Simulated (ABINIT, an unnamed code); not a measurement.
# BaZnBO3F (P-6): G0W0 on several meshes in ABINIT, part 2 of 2

Aim: the GW shift of BaZnBO3F (P-6) against the k mesh.

ABINIT 10.8.3; LDA and many-body steps on it, plane waves. Known limits of the many-body steps: not at the basis limit; d shell near the gap, gap tends to lie low; no spin-orbit coupling; coarse k mesh.

So far. Step 4 (3×3×2): The gap on the mesh goes from 3.59 eV to 5.77 eV, a correction of +2.18 eV. Step 5 (Empty states on the mesh, 3×3×4 mesh, 100 bands): On this mesh the gap is 3.590 eV.

**7. 3×3×4**

This step: G0W0 on LDA, plane waves, norm-conserving pseudopotentials.

The input, run.abi:

```
acell 3*1.0 Angstrom
rprim 
  5.065789999979 0.000000000005 0.000000000000
  -2.532894999994 4.387102830216 0.000000000000
  0.000000000000 0.000000000000 4.279990000000
ntypat 5
znucl 56 30 5 8 9
natom 7
typat 1 2 3 4 4 4 5
xred 
  0.000000000000 0.000000000000 0.000000000000
  0.333333333333 0.666666666667 0.500000000000
  0.666666666667 0.333333333333 0.500000000000
  0.386200000000 0.313000000000 0.500000000000
  0.926800000000 0.613800000000 0.500000000000
  0.687000000000 0.073200000000 0.500000000000
  0.333333333333 0.666666666667 0.000000000000
pp_dirpath "pseudos"
pseudos "Ba.upf, Zn.upf, B.upf, O.upf, F.upf"
ecut 36
ngkpt 3 3 4
nshiftk 1
shiftk 0 0 0
kptopt 1
chksymbreak 0
istwfk *1
occopt 1
irdwfk 1
optdriver 4
nband 92
gwcalctyp 0
ecutsigx 36
symsigma 1
nkptgw 2
kptgw 
  0.3333333333 0.3333333333 0.0000000000
  0.0000000000 0.0000000000 0.0000000000
bdgw 
  28 31
  28 31
ecuteps 4.2
irdscr 1
ppmodel 1
indata_prefix "in"
outdata_prefix "out"
tmpdata_prefix "tmp"
```

Run with:

```console
$ OMP_NUM_THREADS=1 mpirun -n 4 abinit run.abi > log
```

Numbers of over 12 decimals in the logs are rounded to 6 here.

Output:

```text
.Version 10.8.3 of ABINIT. v10.8.2 released Aug 2026.

 Symmetries : space group P-6 (#174); Bravais hP (primitive hexag.)
[... echo of the input left out ...]
== DATASET  1 ==================================================================
-   mpi_nproc: 4, omp_nthreads: 1 (-1 if OMP is not activated)

--- !DatasetInfo
iteration_state: {dtset: 1, }
dimensions: {natom: 7, nkpt: 9, mband: 92, nsppol: 1, nspinor: 1, nspden: 1, mpw: 6682, }
cutoff_energies: {ecut:  36.0, pawecutdg:  -1.0, }
electrons: {nelect:   5.80000000E+01, charge:   0.00000000E+00, occopt:   1.00000000E+00, tsmear:   1.00000000E-02, }

 SIGMA: Calculation of the GW corrections

 Based on a program developped by R.W. Godby, V. Olevano, G. Onida, and L. Reining.
 Incorporated in ABINIT by V. Olevano, G.-M. Rignanese, and M. Torrent.
.Using double precision arithmetic ; gwpc =  8

[... cell and pseudopotentials left out ...]
--------------------------------------------------------------------------------

 ==== K-mesh for the wavefunctions ====
 Number of points in the irreducible wedge :     9
[... list of points left out ...]
 Together with  6 symmetry operations and time-reversal symmetry
 yields    36 points in the full Brillouin Zone.

 ==== Q-mesh for screening function ====
 Number of points in the irreducible wedge :     9
[... list of points left out ...]
 Together with  6 symmetry operations and time-reversal symmetry
 yields    36 points in the full Brillouin Zone.

 vcoul_init : cutoff-mode = AUXILIARY_FUNCTION
 q-points for optical limit:   1
     1)      0.000010    0.000020    0.000030
 setmesh: FFT mesh size selected  =    45x   45x   45
          total number of points  =        91125

 Number of electrons calculated from density =   58.0000; Expected =   58.0000
[...]
number of omega for Sigma on real axis              0
 max omega for Sigma on real axis  [eV]           0.00
 zcut for avoiding poles [eV]                     0.10

 EPSILON^-1 parameters (SCR file):
 dimension of the eps^-1 matrix on file            277
 dimension of the eps^-1 matrix used               277
 number of plane-waves for wavefunctions          6591
 number of bands                                    92
 number of q-points in IBZ                           9
 number of frequencies                               2
 number of real frequencies                          1
 number of imag frequencies                          1

 matrix elements of self-energy operator (all in [eV])

 Perturbative Calculation

--- !SelfEnergy_ee
iteration_state: {dtset: 1, }
kpoint     : [   0.333,    0.333,    0.000, ]
spin       : 1
KS_gap     :    4.922
QP_gap     :    7.112
Delta_QP_KS:    2.190
data: !SigmaeeData |
     Band     E0 <VxcDFT>   SigX SigC(E0)      Z dSigC/dE  Sig(E)    E-E0       E
       28   2.445 -20.036 -25.632   4.584   0.799  -0.252 -20.844  -0.808   1.637
       29   3.150 -21.208 -27.038   4.849   0.799  -0.252 -21.992  -0.784   2.366
       30   8.072  -9.006  -4.303  -3.092   0.872  -0.146  -7.600   1.406   9.478
[...]
--- !SelfEnergy_ee
iteration_state: {dtset: 1, }
kpoint     : [   0.000,    0.000,    0.000, ]
spin       : 1
KS_gap     :    4.188
QP_gap     :    6.546
Delta_QP_KS:    2.358
data: !SigmaeeData |
     Band     E0 <VxcDFT>   SigX SigC(E0)      Z dSigC/dE  Sig(E)    E-E0       E
[...]
30   6.740 -10.840  -6.298  -2.883   0.865  -0.157  -9.406   1.434   8.173
       31   9.153 -12.244  -6.862  -3.152   0.858  -0.166 -10.331   1.913  11.065

== END DATASET(S) ==============================================================
================================================================================

 -outvars: echo values of variables after computation  --------
           etotal      0.0000000000E+00
            nband          92
             nkpt           9
          spgroup         174
 [... the other variables as echoed above ...]

 Calculation completed.
```

Numbers from this step:

| Quantity | Value |
| --- | --- |
| G0W0 gap on the points computed | 5.807 eV |
| starting gap on the mesh | 3.590 eV |
| k of the valence top | 0.3333, 0.3333, 0 |
| k of the conduction bottom | 0, 0, 0 |
| Z at the valence top | 0.799 |
| Z at the conduction bottom | 0.865 |
| least direct G0W0 gap on the computed points | 6.545 eV |

Against G0W0 in ABINIT (3×3×2 mesh, 92 bands, screening to 114.3 eV, Godby-Needs plasmon pole), the gap moves by +0.039 eV.

**8. Side by side**

```csv
run,mesh,bands,screening cutoff (eV),DFT gap (eV),gap on the mesh (eV),direct (eV),ε∞ used
3×3×2,3×3×2,92,114.3,3.590,5.768,6.504,2.90
3×3×4,3×3×4,92,114.3,3.590,5.807,6.545,2.92
```

**9. Outcome**

```yaml
3x3x2: 5.768 eV
3x3x4: 5.807 eV
known_limits: not at the basis limit; d shell near the gap, gap tends to lie low; no spin-orbit coupling; coarse k mesh
```

3×3×4: +0.039 eV against 3×3×2. Bands and cutoff are finite, so the gap is not at the basis limit. The miss can reach some tenths of an eV and take either sign; the mesh is an error of its own. In the G0W0 runs levels were corrected at 2 k points alone, so a gap called «on the mesh» is the least over those, and an edge elsewhere would be missed. The 3×3×2 mesh is coarse for this cell, which bears on the long-range parts of exchange and screening. A d shell, filled or nearly so, lies near the gap. One-shot GW converges very slowly in bands there, not always from below, and on a semilocal start the gap tends to come out low; starts rich in exact exchange can overshoot instead. The many-body steps are scalar-relativistic: spin-orbit coupling is not in them.

[Paths, hosts, dates, memory and timing lines, banners, echoed tables and standing remarks are left out of the program output.]

[Logs are printed without paths, hosts, clocks, repeated set-up lines and the standing remarks that a program may print on its own settings, such as how far it seeks lower states.]

[Runs of the session that timed out or met a known fault of the program may be left out.]

[Hosts, paths, dates, database ids (printed as entryN), source tags and the programs' standing remarks are cut or masked in the printed files.]

[G0W0 gaps are taken among the corrected bands and points alone; a level outside them can change the order at an edge.]

[Where the unnamed code stands beside ABINIT at settings called matched, ABINIT's density can come from a denser mesh and the files from another edition; pairs whose starting gaps differed by over 0.03 eV were left out, so agreement reads better than it is.]
